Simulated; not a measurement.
# SnPHO3 (Cc): the gap under strain at three levels, part 3 of 5

Does the cheap functional get the change of gap under strain right for SnPHO3 (Cc)?

A semilocal functional, HSE06 and G0W0, plane waves, PAW. Known limits of the many-body steps: not at the basis limit; no spin-orbit coupling; coarse k mesh.

So far. Step 9 (Hydrostatic -1.5 %: G0W0): The gap on the mesh goes from 3.44 eV to 5.04 eV, a correction of +1.61 eV. Between the two edge states, bare exchange in place of the xc potential would open the gap by 6.89 eV, and correlation takes back 5.29 eV. Step 10 (Hydrostatic -1.5 %: HSE06): The gap stands +0.94 eV against PBE.

## 11. Hydrostatic +4.0 %: relaxing the ions

This step: DFT, PBE, plane waves, PAW; PAW set soft_1.

The cell differs from the one that the last finished run ended in (a 7.009 → 7.400 Å, b 7.009 → 7.400 Å, c 4.612 → 4.869 Å).

The input, input.yaml:

```yaml
crystal:
  lattice:
    - [3.679364, -6.420336, 0.0]
    - [3.679364, 6.420336, 0.0]
    - [-2.5027100285, 0.0, 4.1767592021]
  atoms:
    - { symbol: Sn, position: [0.034457787, 0.7578180679, 0.9413356354] }
    - { symbol: Sn, position: [0.7578180679, 0.034457787, 0.4413356354] }
    - { symbol: H, position: [0.4126314221, 0.3019055754, 0.8971543145] }
    - { symbol: H, position: [0.3019055754, 0.4126314221, 0.3971543145] }
    - { symbol: P, position: [0.6387356942, 0.3655891476, 0.1089279318] }
    - { symbol: P, position: [0.3655891476, 0.6387356942, 0.6089279318] }
    - { symbol: O, position: [0.7627878949, 0.6068206871, 0.4193320983] }
    - { symbol: O, position: [0.6068206871, 0.7627878949, 0.9193320983] }
    - { symbol: O, position: [0.565741676, 0.1428969581, 0.1735653793] }
    - { symbol: O, position: [0.1428969581, 0.565741676, 0.6735653793] }
    - { symbol: O, position: [0.7922946565, 0.3990404331, 0.9165546407] }
    - { symbol: O, position: [0.3990404331, 0.7922946565, 0.4165546407] }
kpoints:
  mp_grid: { grid: [4, 4, 6] }
hamiltonian:
  xc: pbe
  pseudopotentials: { kind: paw, paw: { folder: soft_1 } }
scf:
  occupations: { method: fermi_dirac, width: 0.02 }
relax:
  f_tol: 0.01
```

Run with:

```
dft run input.yaml --threads 2 --pin off --max-ram 92160MiB --backend cuda --events-out ev --progress --plain --runs-dir out --devices 1 --max-vram 13GiB
```

Numbers of over 12 decimals in the logs are rounded to 6 here.

Output:

```text
GPUs: using 1 of 1 available (devices: 1).
[...]
GPU FFT provider: cuFFT
GPU libraries: cuBLAS 13.8.2, cuFFT 12.4.0, cuSOLVER 12.3.4
Crystal: 12 atoms, lattice volume = 197.333 Å³
Basis set: ecut = 420 eV, 3841 PW (Γ), exchange–correlation on 100×100×72 points (8 copies of the dense FFT grid, shifted against one another)
Bands: 50, of which v1, the nominal top of the filled ones, is band 38 counted from 1 (37 counted from 0)
[...]
- { symbol: H, position: [0.309215, 0.430436, 0.415495] }
    - { symbol: P, position: [0.646518, 0.365419, 0.113527] }
    - { symbol: P, position: [0.365419, 0.646518, 0.613527] }
    - { symbol: O, position: [0.765384, 0.594143, 0.418927] }
    - { symbol: O, position: [0.594143, 0.765384, 0.918927] }
    - { symbol: O, position: [0.574162, 0.148477, 0.170549] }
    - { symbol: O, position: [0.148477, 0.574162, 0.670549] }
    - { symbol: O, position: [0.791443, 0.400473, 0.923722] }
    - { symbol: O, position: [0.400473, 0.791443, 0.423722] }
[key lines of the parts left out:]
SCF converged after 6 iterations
Free energy (F): -16999.660516 eV
Fermi energy:    5.126886 eV
```

It took 35 s on 1 × NVIDIA H100 80GB HBM3 (shared by 6 runs) with 2 threads of AMD EPYC 7R13 (Zen 3), shared host; peak memory 0.99 GiB; 47 s of CPU time.

Relaxation path:

| step | energy less that of the first step (eV) | largest force component (eV/Å) |
| --- | --- | --- |
| 1 | 0.0000 | 1.5173 |
| 2 | -0.4451 | 1.1792 |
| 3 | -0.5943 | 0.6261 |
| 4 | -0.6420 | 0.1623 |
| 5 | -0.6454 | 0.1260 |
| 6 | -0.6487 | 0.0420 |
| 7 | -0.6491 | 0.0368 |
| 8 | -0.6491 | 0.0296 |
| 9 | -0.6491 | 0.0367 |
| 10 | -0.6491 | 0.0295 |
| 11 | -0.6492 | 0.0047 |

Relaxation steps 8, 10 were tried and not accepted.

The run keeps the 2 symmetry operations that it works with, so distortions that break them were not tested.

The atoms that moved most (Å):

| atom | dx | dy | dz | length |
| --- | --- | --- | --- | --- |
| Sn2 | -0.070 | 0.061 | -0.111 | 0.145 |
| Sn1 | -0.070 | -0.061 | -0.111 | 0.145 |
| H4 | 0.047 | 0.067 | 0.077 | 0.112 |
| H3 | 0.047 | -0.067 | 0.077 | 0.112 |
| O8 | -0.036 | 0.098 | -0.002 | 0.105 |
| O7 | -0.036 | -0.098 | -0.002 | 0.105 |
| O9 | 0.059 | -0.018 | -0.013 | 0.063 |
| O10 | 0.059 | 0.018 | -0.013 | 0.063 |

## 12. Hydrostatic +4.0 %: PBE

The input, input.yaml:

```yaml
crystal:
  lattice:
    - [3.679364, -6.420336, 0.0]
    - [3.679364, 6.420336, 0.0]
    - [-2.5027100285, 0.0, 4.1767592021]
  atoms:
    - { symbol: Sn, position: [0.0206152378, 0.7344358247, 0.9146505338] }
    - { symbol: Sn, position: [0.7344358247, 0.0206152378, 0.4146505338] }
    - { symbol: H, position: [0.4304362591, 0.3092148855, 0.9154948926] }
    - { symbol: H, position: [0.3092148855, 0.4304362591, 0.4154948926] }
    - { symbol: P, position: [0.6465182863, 0.3654188947, 0.1135273913] }
    - { symbol: P, position: [0.3654188947, 0.6465182863, 0.6135273913] }
    - { symbol: O, position: [0.7653839386, 0.5941433197, 0.4189270721] }
    - { symbol: O, position: [0.5941433197, 0.7653839386, 0.9189270721] }
    - { symbol: O, position: [0.5741616461, 0.1484765519, 0.1705485643] }
    - { symbol: O, position: [0.1484765519, 0.5741616461, 0.6705485643] }
    - { symbol: O, position: [0.7914425606, 0.4004725949, 0.9237215459] }
    - { symbol: O, position: [0.4004725949, 0.7914425606, 0.4237215459] }
kpoints:
  mp_grid: { grid: [4, 4, 6] }
  band_path:
    path:
      - [0.0, 0.0, 0.0]
      - [0.0, 0.0, -0.5]
      - [-0.48091929, 0.48091929, -0.5]
      - [0.48091929, 0.51908071, -0.5]
      - [0.5, 0.5, -0.5]
      - [-0.5, 0.5, 0.0]
      - [0.0, 0.5, -0.5]
      - [0.0, 0.5, 0.0]
      - [0.1, 0.1, -0.1]
      - [0.0, 0.0, -0.45]
    npoints: 1
hamiltonian:
  xc: pbe
  pseudopotentials: { kind: paw, paw: { folder: soft_1 } }
scf:
  occupations: { method: fermi_dirac, width: 0.02 }
  n_extra_bands: 8
output:
  eigenvalues: true
  forces: true
  stress: true
```

Output:

```text
[...]
GPUs: using 1 of 1 available (devices: 1).
[...]
GPU FFT provider: cuFFT
GPU libraries: cuBLAS 13.8.2, cuFFT 12.4.0, cuSOLVER 12.3.4
Crystal: 12 atoms, lattice volume = 197.333 Å³
Basis set: ecut = 420 eV, 3841 PW (Γ), exchange–correlation on 100×100×72 points (8 copies of the dense FFT grid, shifted against one another)
[...]
k-point 0: bands = [... 34 lower, 1.6895, 1.8042, 2.5119, 3.1910, 7.1032, 8.1066, 8.4193, 8.6027, ... 4 higher]
  k-point 1: bands = [... 34 lower, 1.6515, 1.9272, 2.4402, 3.0640, 7.1281, 8.1179, 8.1952, 8.8124, ... 4 higher]
  k-point 2: bands = [... 34 lower, 1.7416, 2.1312, 2.3326, 2.8146, 7.0807, 7.6127, 8.3157, 8.7783, ... 4 higher]
  k-point 33: bands = [... 34 lower, 2.0559, 2.0559, 2.5081, 2.5081, 7.1709, 7.1709, 8.2654, 8.2654, ... 4 higher]
[key lines of the parts left out:]
SCF converged after 11 iterations
Free energy (F): -16999.660516 eV
Fermi energy:    5.126924 eV
P = ⅓ Tr σ = -0.2406 GPa (-2.406 kbar)
```

It took 6.8 s on 1 × NVIDIA H100 80GB HBM3 (shared by 6 runs) with 2 threads; peak memory 0.98 GiB; 8.8 s of CPU time.

This step gave:

| Quantity | Value |
| --- | --- |
| pressure | -0.2406 GPa |
| gap | 3.890 eV |
| valence top at | Γ |
| conduction bottom at | k = (0.000, 0.000, 0.333) |
| least direct gap | 3.912 eV |

The gap is indirect, with the least direct gap 0.02 eV higher.

## 13. Hydrostatic +4.0 %: G0W0

This step: G0W0 on PBE, plane waves, PAW; PAW set soft_1.

input.yaml, the sections that differ from step 12:

```yaml
kpoints:
  mp_grid: { grid: [2, 2, 4] }
scf:
  occupations: { method: fixed }
gw:
  n_empty_bands: 659
  ecut_chi: 140
  qp_bands: [v4, c4]
  qp_kpoints: band_edges
  screening: { model: contour_deformation }
# crystal, hamiltonian: as in step 12
# output: removed
```

Output:

```text
GPUs: using 1 of 1 available (devices: 1).
[...]
GPU FFT provider: cuFFT
GPU libraries: cuBLAS 13.8.2, cuFFT 12.4.0, cuSOLVER 12.3.4
Crystal: 12 atoms, lattice volume = 197.333 Å³
Basis set: ecut = 420 eV, 3841 PW (Γ)
Bands: 50, of which v1, the nominal top of the filled ones, is band 38 counted from 1 (37 counted from 0)
Symmetry: 2 space group operations
[...]
k-points: 9 of 16 (time reversal used)
[...]
0    42      8.6030    -7.3573    -3.7208   -11.9327  0.8106     9.4678     9.4576  root
[...]
8    39      7.1713    -7.2324    -3.2448   -11.1573  0.8237     7.8564     7.8514  root
     8    40      7.1713    -7.2324    -3.2448   -11.1573  0.8237     7.8564     7.8514  root
     8    41      8.2658    -8.1823    -3.6289   -12.6954  0.8123     9.1599     9.1500  root
     8    42      8.2658    -8.1823    -3.6289   -12.6954  0.8123     9.1599     9.1500  root
[key lines of the parts left out:]
SCF converged after 10 iterations
Free energy (F): -16999.657579 eV
Fermi energy:    3.191550 eV
```

It took 28 s on 1 × NVIDIA H100 80GB HBM3 (shared by 6 runs) with 2 threads; peak memory 2.2 GiB.

Numbers from this step:

```yaml
bands_summed: 697
rpa_eps_infinity_on_this_mesh_eigenvalues: 2.912, 2.950, 3.166
plane_waves_in_the_screening_matrix: 747
g0w0_gap_on_the_mesh: 5.783 eV
k_of_the_valence_top: 0, 0, 0
k_of_the_conduction_bottom: 0, 0, -0.5
starting_gap_on_the_mesh: 3.912 eV
least_direct_g0w0_gap_on_the_computed_points: 5.791 eV
```

The gap on the mesh goes from 3.91 eV to 5.78 eV, a correction of +1.87 eV, though a band edge has moved to another state. The start differs from the 3.89 eV found before because this mesh misses an edge.

## 14. Hydrostatic +4.0 %: HSE06

This step: DFT, HSE06, plane waves, PAW; PAW set soft_1.

Edit input.yaml of step 13 so:

```diff
@@ -20,4 +20,17 @@
   mp_grid: { grid: [2, 2, 4] }
+  band_path:
+    path:
+      - [0.0, 0.0, 0.0]
+      - [0.0, 0.0, -0.5]
+      - [-0.48091929, 0.48091929, -0.5]
+      - [0.48091929, 0.51908071, -0.5]
+      - [0.5, 0.5, -0.5]
+      - [-0.5, 0.5, 0.0]
+      - [0.0, 0.5, -0.5]
+      - [0.0, 0.5, 0.0]
+      - [0.1, 0.1, -0.1]
+      - [0.0, 0.0, -0.45]
+    npoints: 1
 hamiltonian:
-  xc: pbe
+  xc: hse06
   pseudopotentials: { kind: paw, paw: { folder: soft_1 } }
@@ -25,7 +38,4 @@
   occupations: { method: fixed }
-gw:
-  n_empty_bands: 659
-  ecut_chi: 140
-  qp_bands: [v4, c4]
-  qp_kpoints: band_edges
-  screening: { model: contour_deformation }
+  n_extra_bands: 8
+output:
+  eigenvalues: true
```

Output:

```text
[...]
GPUs: using 1 of 1 available (devices: 1).
[...]
GPU FFT provider: cuFFT
GPU libraries: cuBLAS 13.8.2, cuFFT 12.4.0, cuSOLVER 12.3.4
Crystal: 12 atoms, lattice volume = 197.333 Å³
Basis set: ecut = 420 eV, 3841 PW (Γ)
Bands: 46, of which v1, the nominal top of the filled ones, is band 38 counted from 1 (37 counted from 0)
Symmetry: 2 space group operations
[...]
k-points: 9 of 16 (time reversal used)
[...]
E sigma→0 (E₀):  -17007.651186 eV
Fermi energy:    2.524574 eV
[...]
--- Band table (eV; the first three rows and the last of 9) ---
  k-point 0: bands = [... 34 lower, 0.5312, 0.5626, 1.6818, 2.5246, 7.4753, 8.5331, 8.8887, 9.0530, ... 4 higher]
  k-point 1: bands = [... 34 lower, 0.4641, 0.8165, 1.5814, 2.2415, 7.4885, 8.2986, 8.6415, 9.3273, ... 4 higher]
  k-point 2: bands = [... 34 lower, 0.8252, 0.8252, 1.7603, 1.7603, 7.4776, 7.4776, 9.0590, 9.0590, ... 4 higher]
  k-point 8: bands = [... 34 lower, 0.8613, 0.8613, 1.7734, 1.7734, 7.4999, 7.4999, 8.7124, 8.7124, ... 4 higher]
[key lines of the parts left out:]
Free energy (F): -17007.651186 eV
```

The job ended after 23 s (1 × NVIDIA H100 80GB HBM3 (shared by 6 runs) with 2 threads; peak memory 1.3 GiB; 35 s of CPU time).

This step gave:

| Item | Value |
| --- | --- |
| gap | 4.905 eV |
| valence top at | Γ |
| conduction bottom at | k = (0.000, 0.000, -0.450) |
| least direct gap | 4.951 eV |

The gap stands +1.02 eV against PBE.

## 15. Uniaxial along z -0.5 %: relaxing the ions

This step: DFT, PBE, plane waves, PAW; PAW set soft_1.

The cell differs from the one that the last finished run ended in (a 7.400 → 7.115 Å, b 7.400 → 7.115 Å, c 4.869 → 4.665 Å).

The input, input.yaml:

```yaml
crystal:
  lattice:
    - [3.53785, -6.1734, 0.0]
    - [3.53785, 6.1734, 0.0]
    - [-2.4064519505, 0.0, 3.9960340443]
  atoms:
    - { symbol: Sn, position: [0.034457787, 0.7578180679, 0.9413356354] }
    - { symbol: Sn, position: [0.7578180679, 0.034457787, 0.4413356354] }
    - { symbol: H, position: [0.4126314221, 0.3019055754, 0.8971543145] }
    - { symbol: H, position: [0.3019055754, 0.4126314221, 0.3971543145] }
    - { symbol: P, position: [0.6387356942, 0.3655891476, 0.1089279318] }
    - { symbol: P, position: [0.3655891476, 0.6387356942, 0.6089279318] }
    - { symbol: O, position: [0.7627878949, 0.6068206871, 0.4193320983] }
    - { symbol: O, position: [0.6068206871, 0.7627878949, 0.9193320983] }
    - { symbol: O, position: [0.565741676, 0.1428969581, 0.1735653793] }
    - { symbol: O, position: [0.1428969581, 0.565741676, 0.6735653793] }
    - { symbol: O, position: [0.7922946565, 0.3990404331, 0.9165546407] }
    - { symbol: O, position: [0.3990404331, 0.7922946565, 0.4165546407] }
kpoints:
  mp_grid: { grid: [4, 4, 6] }
hamiltonian:
  xc: pbe
  pseudopotentials: { kind: paw, paw: { folder: soft_1 } }
scf:
  occupations: { method: fermi_dirac, width: 0.02 }
relax:
  f_tol: 0.01
output:
  write_density: true
  write_potential: true
  elf: true
  volumetric_format: npy
```

Output:

```text
GPUs: using 1 of 1 available (devices: 1).
[...]
GPU FFT provider: cuFFT
GPU libraries: cuBLAS 13.8.2, cuFFT 12.4.0, cuSOLVER 12.3.4
Crystal: 12 atoms, lattice volume = 174.551 Å³
Basis set: ecut = 420 eV, 3391 PW (Γ), exchange–correlation on 96×96×64 points (8 copies of the dense FFT grid, shifted against one another)
Bands: 50, of which v1, the nominal top of the filled ones, is band 38 counted from 1 (37 counted from 0)
[...]
- { symbol: H, position: [0.300592, 0.412050, 0.394561] }
    - { symbol: P, position: [0.638578, 0.365232, 0.108447] }
    - { symbol: P, position: [0.365232, 0.638578, 0.608447] }
    - { symbol: O, position: [0.762249, 0.606783, 0.420066] }
    - { symbol: O, position: [0.606783, 0.762249, 0.920066] }
    - { symbol: O, position: [0.565829, 0.142561, 0.173123] }
    - { symbol: O, position: [0.142561, 0.565829, 0.673123] }
    - { symbol: O, position: [0.792885, 0.399266, 0.916662] }
    - { symbol: O, position: [0.399266, 0.792885, 0.416662] }
[key lines of the parts left out:]
SCF converged after 4 iterations
Free energy (F): -16999.557730 eV
Fermi energy:    6.382728 eV
```

It took 25 s on 1 × NVIDIA H100 80GB HBM3 (shared by 6 runs) with 2 threads; peak memory 1.1 GiB.

Step by step:

| step | energy less that of the first step (eV) | largest force component (eV/Å) |
| --- | --- | --- |
| 1 | 0.0000 | 0.1574 |
| 2 | -0.0017 | 0.0925 |
| 3 | -0.0022 | 0.0118 |
| 4 | -0.0023 | 0.0034 |

The run keeps the 2 symmetry operations that it works with, so distortions that break them were not tested.

The atoms that moved most (Å):

| atom | dx | dy | dz | length |
| --- | --- | --- | --- | --- |
| H4 | 0.000 | 0.005 | -0.010 | 0.011 |
| H3 | 0.000 | -0.005 | -0.010 | 0.011 |
| Sn2 | 0.002 | 0.001 | 0.011 | 0.011 |
| Sn1 | 0.002 | -0.001 | 0.011 | 0.011 |
| O7 | -0.004 | 0.003 | 0.003 | 0.006 |
| O8 | -0.004 | -0.003 | 0.003 | 0.006 |

## 16. Uniaxial along z -0.5 %: PBE

The input, input.yaml:

```yaml
crystal:
  lattice:
    - [3.53785, -6.1734, 0.0]
    - [3.53785, 6.1734, 0.0]
    - [-2.4064519505, 0.0, 3.9960340443]
  atoms:
    - { symbol: Sn, position: [0.035710479, 0.7589849413, 0.9440124776] }
    - { symbol: Sn, position: [0.7589849413, 0.035710479, 0.4440124776] }
    - { symbol: H, position: [0.4120496718, 0.3005916102, 0.8945607786] }
    - { symbol: H, position: [0.3005916102, 0.4120496718, 0.3945607786] }
    - { symbol: P, position: [0.6385781184, 0.3652320527, 0.1084469588] }
    - { symbol: P, position: [0.3652320527, 0.6385781184, 0.6084469588] }
    - { symbol: O, position: [0.7622486478, 0.6067831838, 0.4200657007] }
    - { symbol: O, position: [0.6067831838, 0.7622486478, 0.9200657007] }
    - { symbol: O, position: [0.5658287099, 0.1425607293, 0.1731225721] }
    - { symbol: O, position: [0.1425607293, 0.5658287099, 0.6731225721] }
    - { symbol: O, position: [0.7928853685, 0.3992664872, 0.9166615122] }
    - { symbol: O, position: [0.3992664872, 0.7928853685, 0.4166615122] }
kpoints:
  mp_grid: { grid: [4, 4, 6] }
  band_path:
    path:
      - [0.0, 0.0, 0.0]
      - [0.0, 0.0, -0.5]
      - [-0.48091929, 0.48091929, -0.5]
      - [0.48091929, 0.51908071, -0.5]
      - [0.5, 0.5, -0.5]
      - [-0.5, 0.5, 0.0]
      - [0.0, 0.5, -0.5]
      - [0.0, 0.5, 0.0]
      - [0.1, 0.1, -0.1]
      - [0.0, 0.0, -0.45]
    npoints: 1
hamiltonian:
  xc: pbe
  pseudopotentials: { kind: paw, paw: { folder: soft_1 } }
scf:
  occupations: { method: fermi_dirac, width: 0.02 }
  n_extra_bands: 8
output:
  eigenvalues: true
  forces: true
  stress: true
  write_density: true
  write_potential: true
  elf: true
  volumetric_format: npy
```

Output:

```text
[...]
GPUs: using 1 of 1 available (devices: 1).
[...]
GPU FFT provider: cuFFT
GPU libraries: cuBLAS 13.8.2, cuFFT 12.4.0, cuSOLVER 12.3.4
Crystal: 12 atoms, lattice volume = 174.551 Å³
Basis set: ecut = 420 eV, 3391 PW (Γ), exchange–correlation on 96×96×64 points (8 copies of the dense FFT grid, shifted against one another)
[...]
k-point 0: bands = [... 34 lower, 2.8569, 2.9417, 3.7750, 4.6054, 8.3626, 9.6269, 9.6917, 9.9042, ... 4 higher]
  k-point 1: bands = [... 34 lower, 2.8126, 3.0562, 3.6814, 4.4544, 8.4055, 9.3655, 9.5963, 10.2460, ... 4 higher]
  k-point 2: bands = [... 34 lower, 2.9258, 3.3191, 3.5315, 4.1650, 8.2653, 8.6432, 9.8196, 10.2139, ... 4 higher]
  k-point 33: bands = [... 34 lower, 3.2230, 3.2230, 3.8278, 3.8278, 8.2455, 8.2455, 9.6044, 9.6044, ... 4 higher]
[key lines of the parts left out:]
SCF converged after 11 iterations
Free energy (F): -16999.557730 eV
Fermi energy:    6.382708 eV
P = ⅓ Tr σ = 1.9374 GPa (19.374 kbar)
```

It took 8.4 s on 1 × NVIDIA H100 80GB HBM3 (shared by 6 runs) with 2 threads; peak memory 1.1 GiB.

This step gave:

```
pressure             : 1.937 GPa
gap                  : 3.558 eV
valence top at       : k = (0.100, 0.100, -0.100)
conduction bottom at : k = (0.000, 0.000, -0.450)
least direct gap     : 3.757 eV
```

The gap is indirect, with the least direct gap 0.20 eV higher.

## 17. Uniaxial along z -0.5 %: G0W0

This step: G0W0 on PBE, plane waves, PAW; PAW set soft_1.

input.yaml, the sections that differ from step 16:

```yaml
kpoints:
  mp_grid: { grid: [2, 2, 4] }
scf:
  occupations: { method: fixed }
gw:
  n_empty_bands: 659
  ecut_chi: 140
  qp_bands: [v4, c4]
  qp_kpoints: band_edges
  screening: { model: contour_deformation }
# crystal, hamiltonian: as in step 16
# output: removed
```

Output:

```text
GPUs: using 1 of 1 available (devices: 1).
[...]
GPU FFT provider: cuFFT
GPU libraries: cuBLAS 13.8.2, cuFFT 12.4.0, cuSOLVER 12.3.4
Crystal: 12 atoms, lattice volume = 174.551 Å³
Basis set: ecut = 420 eV, 3391 PW (Γ)
Bands: 50, of which v1, the nominal top of the filled ones, is band 38 counted from 1 (37 counted from 0)
Symmetry: 2 space group operations
[...]
k-points: 9 of 16 (time reversal used)
[...]
0    42      9.9047    -8.6497    -3.8676   -13.3412  0.8047    10.7377    10.7286  root
[...]
8    39      8.2461    -7.5704    -3.4068   -11.5700  0.8196     8.8426     8.8389  root
     8    40      8.2461    -7.5704    -3.4068   -11.5700  0.8196     8.8426     8.8389  root
     8    41      9.6048    -8.3369    -3.8261   -12.9682  0.8105    10.4183    10.4101  root
     8    42      9.6048    -8.3369    -3.8261   -12.9682  0.8105    10.4183    10.4101  root
[key lines of the parts left out:]
SCF converged after 11 iterations
Free energy (F): -16999.552553 eV
Fermi energy:    4.606097 eV
```

Run time: 30 s. Hardware: 1 × NVIDIA H100 80GB HBM3 (shared by 6 runs) with 2 threads; peak memory 2 GiB; 45 s of CPU time.

This step gave:

- bands summed: 697
- RPA ε∞ on this mesh (eigenvalues): 3.291, 3.415, 3.455
- plane waves in the screening matrix: 659
- G0W0 gap on the mesh: 5.243 eV
- k of the valence top: 0, 0, 0
- k of the conduction bottom: 0, 0, -0.5
- starting gap on the mesh: 3.579 eV
- least direct G0W0 gap on the computed points: 5.496 eV

The gap on the mesh goes from 3.58 eV to 5.24 eV, a correction of +1.66 eV. Between the two edge states, bare exchange in place of the xc potential would open the gap by 6.95 eV, and correlation takes back 5.29 eV. The start differs from the 3.56 eV found before because this mesh misses an edge.

(Continued in part 4 of 5.)

[Paths, hosts, dates, memory and timing lines, banners, echoed tables and standing remarks are left out of the program output.]

[Logs are printed without paths, hosts, clocks, repeated set-up lines and the standing remarks that a program may print on its own settings, such as how far it seeks lower states.]

[Runs of the session that timed out or met a known fault of the program may be left out.]

[Cells called generated may have been cut or substituted from an entry of the Crystallography Open Database or the Materials Project.]

[Hosts, paths, dates, database ids (printed as entryN), source tags and the programs' standing remarks are cut or masked in the printed files.]
